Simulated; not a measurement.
# H_i (8-fold void) in Be2C (Fm-3m), charge −1, part 2 of 2

How does the lattice of Be2C (Fm-3m) respond to H_i (8-fold void) at charge −1, and which states lie at the filling edge? The model is a cell of 81 host atoms with 1 H put in.

Plane-wave PAW DFT, PBE; relaxation and single points of a defect supercell at fixed charge in a uniform background.

So far: The starting structure; Relaxation, PBE.

### 3. Single point

Level of this step: plane-wave PAW DFT, PBE; single point of a charged defect supercell on the structure relaxed with PBE.

The relaxed structure is kept and the sampling changed to a 2×2×2 shifted mesh. This run also reports how far each state near the gap is spread.

The sampling is now a 2×2×2 shifted mesh.

Contents of qm1.point/input.yaml:

```yaml
crystal:
  checkpoint: "../qm1.relax.run"
  host: checkpoint
total_charge: -1
basis:
  ecutwfc: 420
  xc_grid: 2
hamiltonian:
  xc: pbe
kpoints:
  mp_grid: { grid: [2, 2, 2], shift: [0.5, 0.5, 0.5] }
scf:
  occupations: { method: fermi_dirac, width: 0.01 }
  max_iter: 60
output:
  forces: true
  eigenvalues: true
  charged_corrections:
    epsilon: 6.98
    static_epsilon: 14.93
    defect_position: [0.166667, 0.833333, 0.833333]
  eigenstates: { localisation: true }
  populations: true
  band_densities: [{ bands: [v1, v1] }, { bands: [c1, c1] }]
  write_density: true
  write_potential: true
  volumetric_format: npy
  elf: true
checkpoint:
  read: "../qm1.relax.run"
  write: "../qm1.point.run"
  compress: false
  write_wavefunctions: false
  write_every: 100000
```

The run is started by

```bash
$ dft run input.yaml --threads 2 --pin off --max-ram 3768MiB --backend cpu --events-out ev --progress --plain --runs-dir out
```

Numbers of over 12 decimals in the logs are rounded to 6 here.

Log:

```text
[...]
crystal.checkpoint: the structure is that of <dir>, a `relax` run, at its step 5: its result, under pbe at a charge of -1 e; 82 atoms read, 0 with a starting moment; crystal.structure_sha256 for this input is
[...]
Crystal: 82 atoms, lattice volume = 547.374 Å³
Basis set: ecut = 420 eV, 10777 PW (Γ), exchange–correlation on 128×128×128 points (8 copies of the dense FFT grid, shifted against one another)
Bands: 191, of which v1, the nominal top of the filled ones, is band 109 counted from 1 (108 counted from 0)
Symmetry: 1 space group operations
[...]
k-points: 4 of 8 (time reversal used)
[...]
SCF iter   7: F=-11806.305950 eV  HF=-11806.305950 eV  |F-HF|=7.35e-9  |Δ(HF+E_count)|=   3.90e-8  Δρ=1.30e-6  dr2=1.34e-8  ethr=4.59e-11  ⟨swp⟩=18.8  Hψ=6080  notcnv=0
SCF 1 converged in 7 iterations: F = -11806.305950 eV  dr2 = 1.34e-8
[...]
SCF converged after 7 iterations
Free energy (F): -11806.305950 eV
[...]
Internal energy: -11806.305950 eV  (E = F + TS)
E sigma→0 (E₀):  -11806.305950 eV
Fermi energy:    10.725020 eV
[...]
--- Forces (eV/Å), atoms counted from 1 ---
  atom   1  Be     0.02014562    -0.00349201    -0.00462686
  atom   2  Be    -0.04824908     0.01233287     0.01460345
  atom   3  C      0.05515398    -0.00909707    -0.00775680
  [... 4 atoms left out ...]
  atom   8  Be     0.11414942    -0.11181037     0.11298192
  [... 7 atoms left out ...]
  atom  16  Be    -0.11538418     0.11758874    -0.11775908
  [... 3 atoms left out ...]
  atom  20  Be     0.11536989     0.11653821    -0.11829250
  [... 1 atom left out ...]
  atom  22  Be    -0.11400785    -0.11154042     0.11463825
  [... 2 atoms left out ...]
  atom  25  Be     0.11520489     0.11640666     0.11552157
  atom  26  Be    -0.11599097    -0.11207697    -0.11300143
  [... 26 atoms left out ...]
  atom  53  Be    -0.11373454     0.11453352     0.11334832
  [... 25 atoms left out ...]
  atom  79  Be     0.11996983    -0.11242388    -0.11688587
  [... 2 atoms left out ...]
  atom  82  H     -0.00182181    -0.00184100     0.00227894
  max |Σ_I F_I| component: 2.61e-6 eV/Å
--- Charged-cell corrections in eV (Makov–Payne, q = -1.000 e, ε = 6.980 of the electrons, 14.930 with the ions) ---
[...]
E_corr1          = +0.364204  (monopole, q²α_M/2εL)
  F Makov-Payne    = n/a  (the rows are of the electrons' constant alone; dft place-levels tells what screens the charge)
[...]
--- Band table (eV) ---
[...]
[... further k-points left out ...]
--- Löwdin populations: 82 sites ---
  site symbol       q [e]
     0     Be      0.5535
     1     Be      0.5492
     2      C      6.2919
  [... 4 atoms left out ...]
     7     Be      0.5558
  [... 7 atoms left out ...]
    15     Be      0.5557
  [... 3 atoms left out ...]
    19     Be      0.5558
  [... 1 atom left out ...]
    21     Be      0.5557
  [... 2 atoms left out ...]
    24     Be      0.5555
    25     Be      0.5556
  [... 26 atoms left out ...]
    52     Be      0.5558
  [... 25 atoms left out ...]
    78     Be      0.5557
  [... 2 atoms left out ...]
    81      H      1.6677
  spilling = 0.076119 (of n_electrons = 218.000000)
--- Band densities, each state counted as filled ---
  window                                       electrons  max residual (eV)  cut levels
  bands: [v1, v1]                               2.000000             2.5e-9           0
  bands: [c1, c1]                               2.000000             1.8e-4           1
```

Run time: 74 s. Hardware: 2 threads of Arm Neoverse V2, shared host; peak memory 1.4 GiB.

Reading the cycles: dr2 is the Hartree energy of the density residual (eV), the measure of convergence; HF is the Harris–Foulkes estimate of the energy, which meets the free energy F at convergence.

Under PBE at a 2×2×2 shifted mesh the largest force component on this structure is 0.12 eV/Å, so it isn't at rest in these settings.

States next to the filling edge at the first k-point, on the run's own zero (eigenstates.tsv). The participation number counts the atoms that a state is spread over, of 82; bands count from 0.

| spin | band | energy (eV) | occupation | participation | largest share on | share |
| --- | --- | --- | --- | --- | --- | --- |
| both | 103 | 8.447 | 2.00 | 54.5 | C57 | 0.03 |
| both | 104 | 8.447 | 2.00 | 54.5 | C24 | 0.03 |
| both | 105 | 8.615 | 2.00 | 54.7 | C30 | 0.03 |
| both | 106 | 9.390 | 2.00 | 47.4 | C57 | 0.03 |
| both | 107 | 9.390 | 2.00 | 47.4 | C24 | 0.03 |
| both | 108 | 9.566 | 2.00 | 10.0 | H82 | 0.29 |
| both | 109 | 11.905 | 0.00 | 79.6 | C12 | 0.02 |
| both | 110 | 11.905 | 0.00 | 79.6 | C6 | 0.02 |
| both | 111 | 12.310 | 0.00 | 74.0 | Be29 | 0.02 |
| both | 112 | 12.962 | 0.00 | 78.4 | Be2 | 0.02 |
| both | 113 | 12.962 | 0.00 | 78.4 | Be47 | 0.02 |

Under PBE at the first k-point of a 2×2×2 shifted mesh, the highest filled state is spread over 10 of 82 atoms, and the lowest empty one, 2.34 eV above it, is spread over 80 of 82 atoms.

Valence electrons by atom (Löwdin), nearest atoms first, with the excess over far atoms of the same element, which can also hold differences between inequivalent host sites (the log counts sites from 0):

| atom | distance from the centre (Å) | electrons | excess |
| --- | --- | --- | --- |
| H82 | 0.01 | 1.668 | - |
| Be25 | 1.82 | 0.555 | 0.002 |
| Be20 | 1.82 | 0.556 | 0.002 |
| Be79 | 1.83 | 0.556 | 0.002 |
| Be8 | 1.83 | 0.556 | 0.002 |
| Be16 | 1.83 | 0.556 | 0.002 |
| Be53 | 1.83 | 0.556 | 0.002 |
| Be22 | 1.83 | 0.556 | 0.002 |

Smooth density of the highest filled band in the ac plane at fractional y = 0.833, through the centre, with atoms of H within 0.45 Å of it.

Ten steps, logarithmic in the rise over the least value, from '0' (0.00 × 1e-1 Å⁻³) to '9' (8.42 × 1e-1 Å⁻³), each cell a mean:
```
01221001000000000000000010
03454200100000000000000010
03677630010000000000000010
02589852001000000000000010
01469864001000000000000001
10146664101100000000000000
00012332001100000000000000
00100010001100000000000000
00011000011100000000000000
00001111111000000000000000
00000000000000000000000000
00000000000000000000000000
00000000000000000000000000
00000000000000000000000000
00000000000000000000000000
00000000000000000000000000
00000000000000000000000000
00000000000000000000000000
00000000000000000000000000
00000000000000000000000000
00000000000000000000000000
11100000000000000000000001
10111100000000000000000011
00000110000000000000000010
```
Columns run along a (9.2 Å), rows up along c (9.2 Å). Atoms in or near the plane, at fractional coordinates: H at (0.17, 0.83).

Smooth density of the lowest empty band in the ac plane at fractional y = 0.833, through the centre, with atoms of H within 0.45 Å of it.

Values in units of 1e-2 Å⁻³, 13 rows by 16 columns, each cell a mean:
```
0.1 0.4 0.4 0.2 0.2 0.2 0.5 0.6 0.4 0.2 0.1 0.3 0.5 0.4 0.2 0.1
0.2 1.3 4.3 1.9 0.3 0.3 0.7 0.9 0.8 0.5 0.2 0.4 0.7 0.8 0.6 0.3
0.2 0.5 3.5 3.7 0.7 0.2 0.5 0.7 0.8 0.6 0.3 0.3 0.6 0.9 0.8 0.6
0.2 0.2 0.3 0.5 0.3 0.1 0.1 0.3 0.5 0.5 0.2 0.1 0.2 0.5 0.6 0.4
0.2 0.4 0.4 0.2 0.1 0.2 0.4 0.4 0.3 0.2 0.1 0.3 0.4 0.4 0.2 0.1
0.4 0.7 0.8 0.6 0.2 0.2 0.6 0.8 0.7 0.4 0.2 0.5 0.8 0.8 0.6 0.2
0.3 0.6 0.9 0.8 0.5 0.2 0.5 0.8 0.8 0.6 0.3 0.4 0.8 1.0 0.9 0.5
0.2 0.3 0.5 0.6 0.5 0.2 0.2 0.5 0.6 0.5 0.3 0.1 0.4 0.6 0.7 0.5
0.1 0.2 0.3 0.3 0.2 0.1 0.2 0.3 0.3 0.2 0.1 0.1 0.2 0.3 0.3 0.2
0.3 0.5 0.6 0.4 0.2 0.2 0.6 0.7 0.5 0.2 0.1 0.3 0.5 0.6 0.4 0.1
0.3 0.7 0.9 0.8 0.5 0.3 0.6 0.9 0.9 0.6 0.3 0.4 0.7 0.9 0.7 0.4
0.2 0.4 0.7 0.8 0.6 0.3 0.3 0.7 0.9 0.7 0.4 0.2 0.5 0.8 0.8 0.5
0.2 0.1 0.3 0.5 0.4 0.2 0.1 0.3 0.4 0.4 0.2 0.1 0.2 0.3 0.4 0.4
```
Columns run along a (9.2 Å), rows up along c (9.2 Å). Atoms in or near the plane, at fractional coordinates: H at (0.17, 0.83).

Electrostatic potential energy in the ac plane at fractional y = 0.833, through the centre, with atoms of H within 0.45 Å of it. With pseudopotentials it is smooth inside the atoms' cores, unlike the true potential.

Values in eV, 13 rows by 16 columns, each cell a mean:
```
 5  7  7  3 -5  3  8  8  7 -3  0  7  8  8  1 -5
 5  8 -1  5  3  3  9 11 10  6  3  7 11 11  8  2
 3  6  1  1  8  3  5 10 11 10  6  4  9 11 11  7
-1 -4  6  7  7  1 -5  5  9  8  6 -3  1  8  8  8
 6  5  6  2 -3  4  5  6  6 -1  3  6  5  7  1  0
 5 10 10  8  1  3  9 11 10  3  0  7 10 10  6 -1
 6  9 11 11  9  6  8 11 11 10  6  7 10 11 10  7
-1  0  8 10  9  2 -2  7 10  9  5 -3  3  9 10  7
 5  1  6  5  3  5  2  4  6  2  5  3  2  6  3  4
 5  9  9  6 -3  2  8  9  8 -1 -1  7  9  9  3 -3
 7 10 11 11  7  6  9 11 11  9  6  7 11 11 10  6
 1  4 10 11  9  3  2  8 11 10  5  1  6 10 10  8
 1 -3  5  6  6  5 -2  4  7  6  6 -1  1  7  6  6
```
Columns run along a (9.2 Å; values clipped at the 3rd and 97th percentile), rows up along c (9.2 Å). Atoms in or near the plane, at fractional coordinates: H at (0.17, 0.83).

### 4. A twin run

A result that moves with a numerical setting isn't converged in it, so settings are changed against the first run's last step.

Contents of qm1.try0/input.yaml:

```yaml
crystal:
  lattice:
    - [0.0, 6.49259117, 6.49259117]
    - [6.49259117, 0.0, 6.49259117]
    - [6.49259117, 6.49259117, 0.0]
  atoms:
    - { symbol: Be, position: [0.25029624, 0.24951121, 0.24901863] }
    - { symbol: Be, position: [0.08273727, 0.08333418, 0.08291555] }
    - { symbol: C, position: [-0.00402736, 0.00380788, 0.00335798] }
[... 4 atom lines left out ...]
    - { symbol: Be, position: [0.08539406, 0.07687344, 0.75138838] }
[... 7 atom lines left out ...]
    - { symbol: Be, position: [0.24782519, 0.58969872, 0.91378297] }
[... 3 atom lines left out ...]
    - { symbol: Be, position: [0.08547867, 0.75196078, 0.07618382] }
[... 1 atom line left out ...]
    - { symbol: Be, position: [0.24783381, 0.9143172, 0.58907963] }
[... 2 atom lines left out ...]
    - { symbol: Be, position: [0.24779723, 0.91427928, 0.91380135] }
    - { symbol: Be, position: [0.08538056, 0.75190546, 0.75144455] }
[... 9 atom lines left out ...]
    - { symbol: C, position: [0.33732881, 0.00375737, 0.66199083] }
[... 11 atom lines left out ...]
    - { symbol: C, position: [0.33738319, 0.66237326, 0.00337488] }
[... 4 atom lines left out ...]
    - { symbol: Be, position: [0.41036874, 0.75187474, 0.7514072] }
[... 25 atom lines left out ...]
    - { symbol: Be, position: [0.92318556, 0.91428068, 0.91377721] }
[... 2 atom lines left out ...]
    - { symbol: H, position: [0.16660428, 0.83299062, 0.83287259] }
  host:
    repeats: [3, 3, 3]
    atoms:
      - { symbol: Be, position: [0.75, 0.75, 0.75] }
      - { symbol: Be, position: [0.25, 0.25, 0.25] }
      - { symbol: C, position: [0.0, 0.0, 0.0] }
total_charge: -1
basis:
  ecutwfc: 420
  xc_grid: 1
hamiltonian:
  xc: pbe
kpoints:
  mp_grid: { grid: [1, 1, 1] }
scf:
  occupations: { method: tetrahedron }
  max_iter: 60
output:
  forces: true
  eigenvalues: true
  charged_corrections:
    epsilon: 6.98
    static_epsilon: 14.93
    defect_position: [0.166667, 0.833333, 0.833333]
accuracy: medium
```

Log:

```text
[...]
Warning: scf.occupations.method: one k-point leaves the tetrahedra no width, so the bands are filled by fermi_dirac at 0.0002 eV. [...]
[...]
Crystal: 82 atoms, lattice volume = 547.374 Å³
Basis set: ecut = 420 eV, 10777 PW (Γ)
Bands: 191, of which v1, the nominal top of the filled ones, is band 109 counted from 1 (108 counted from 0)
Symmetry: 1 space group operations
[...]
k-points: 1
[...]
SCF iter   1: F=—  HF=-11796.213340 eV  |F-HF|=—  |Δ(HF+E_count)|=         —  Δρ=1.21e-2  dr2=1.56e0  ethr=1.77e-3  ⟨swp⟩=7.0  Hψ=1009  notcnv=0  defer=62
[...]
SCF iter   3: F=—  HF=-11795.746540 eV  |F-HF|=—  |Δ(HF+E_count)|=   6.09e-2  Δρ=1.03e-3  dr2=6.37e-3  ethr=8.57e-5  ⟨swp⟩=3.0  Hψ=239  notcnv=0  defer=11
automatic band count: iteration 3 solves 126 bands in place of 191: the levels show a gap, and the empty bands left out lie too high to hold charge; the band table lists the bands solved (type scf.n_extra_bands for more)
SCF iter   4: F=—  HF=-11795.745634 eV  |F-HF|=—  |Δ(HF+E_count)|=   9.06e-4  Δρ=3.06e-4  dr2=3.78e-4  ethr=2.92e-6  ⟨swp⟩=2.0  Hψ=259  notcnv=0  defer=12
[...]
SCF iter   8: F=-11795.746071 eV  HF=-11795.746071 eV  |F-HF|=9.24e-10  |Δ(HF+E_count)|=   2.78e-8  Δρ=9.49e-7  dr2=5.25e-9  ethr=4.59e-11  ⟨swp⟩=5.0  Hψ=462  notcnv=0
SCF 1 converged in 8 iterations: F = -11795.746071 eV  dr2 = 5.25e-9
[...]
SCF converged after 8 iterations
Free energy (F): -11795.746071 eV
[...]
Internal energy: -11795.746071 eV  (E = F + TS)
E sigma→0 (E₀):  -11795.746071 eV
Fermi energy:    10.919044 eV
[...]
--- Forces (eV/Å), atoms counted from 1 ---
  atom   1  Be     0.00153454    -0.00104056    -0.00181744
  atom   2  Be    -0.00170460    -0.00490159    -0.00221390
  atom   3  C     -0.00462421    -0.00149217    -0.00071488
  [... 4 atoms left out ...]
  atom   8  Be    -0.00638788     0.01049950    -0.00792534
  [... 7 atoms left out ...]
  atom  16  Be     0.00685377    -0.00541841     0.00392733
  [... 3 atoms left out ...]
  atom  20  Be    -0.00563022    -0.00512224     0.00475574
  [... 1 atom left out ...]
  atom  22  Be     0.00789314     0.00981892    -0.00809437
  [... 2 atoms left out ...]
  atom  25  Be    -0.00645914    -0.00568688    -0.00675747
  atom  26  Be     0.00586776     0.00926710     0.00849135
  [... 26 atoms left out ...]
  atom  53  Be     0.00931499    -0.00609382    -0.00754961
  [... 25 atoms left out ...]
  atom  79  Be    -0.00272704     0.00944853     0.00496781
  [... 2 atoms left out ...]
  atom  82  H     -0.00185307    -0.00168473     0.00201094
  max |Σ_I F_I| component: 2.61e-3 eV/Å
[...]
E_corr1          = +0.364204  (monopole, q²α_M/2εL)
[...]
--- Band table (eV) ---
[...]
```

Wall time 6.1 s (2 threads); peak memory 0.62 GiB; 12 s of CPU time.

The change under test: accuracy = "medium", scf.occupations.method = "tetrahedron" (was "fixed") and basis.xc_grid = 1 (was 2). Keys that steer the run, such as step limits, occupations and the start, can differ too, as the input shows.

The energy moves by 0.001 eV against the sound run on this structure.

From the caveats of place-levels on the PBE run of this state at a 2×2×2 shifted mesh, each cut to its opening words:

- charge −1: how wide its charge is, is not read beside other atoms or cores, and a band state would take no correction

### 5. Summary of results

```yaml
charge: −1
total_moment: none, the run has no spin polarisation
energy_gained_in_the_first_finished_relaxation_of_this_state_as_set_up: 4.39 eV, from the start as set up
largest_displacement_from_the_places_given_at_the_start: 0.05 Å
neighbours_of_h82: Be 1.82, Be 1.82, Be 1.82, Be 1.82, Be 1.83, Be 1.83, Be 1.83, Be 1.83 Å
correction_by_place_levels_image_charge_and_alignment_pbe: 0.12 eV
highest_filled_state_at_the_first_k_point: spread over 10 of 82 atoms
lowest_empty_state_at_the_first_k_point: 2.34 eV above it, spread over 80 of 82 atoms
```

What this shows: At charge −1 the cell relaxes by 4.39 eV from its start (a figure that depends in part on that start) in its first finished relaxation; after the last one (PBE) atoms stand up to 0.05 Å from the places given at the start; at the first k-point the highest filled state is spread over 10 of 82 atoms and the lowest empty one lies 2.34 eV above it. place-levels (PBE) holds charge −1 at 0 μB, and puts (0/−1) at 0.16 eV above the valence top, with a gap of 1.17 eV. The energy fell by 4.391 eV from the randomly displaced start; against the sites as typed, C48 ends farthest off, by 0.05 Å, once the mean shift is taken out. Keep in mind: PBE makes the gap too small and tends to spread out bound carriers; force components of up to 0.12 eV/Å remain in a run at the final settings.

[Logs are printed without paths, hosts, clocks, repeated set-up lines and the standing remarks that a program may print on its own settings, such as how far it seeks lower states.]

[Hosts, paths, dates, database ids (printed as entryN), source tags and the programs' standing remarks are cut or masked in the printed files.]

[A defect's name tells the site on which it was built; relaxed atoms can leave that site.]

[For some hosts the program warned that the k-mesh of the response run may be too coarse for force constants and the static dielectric constant; such warnings are not shown here.]
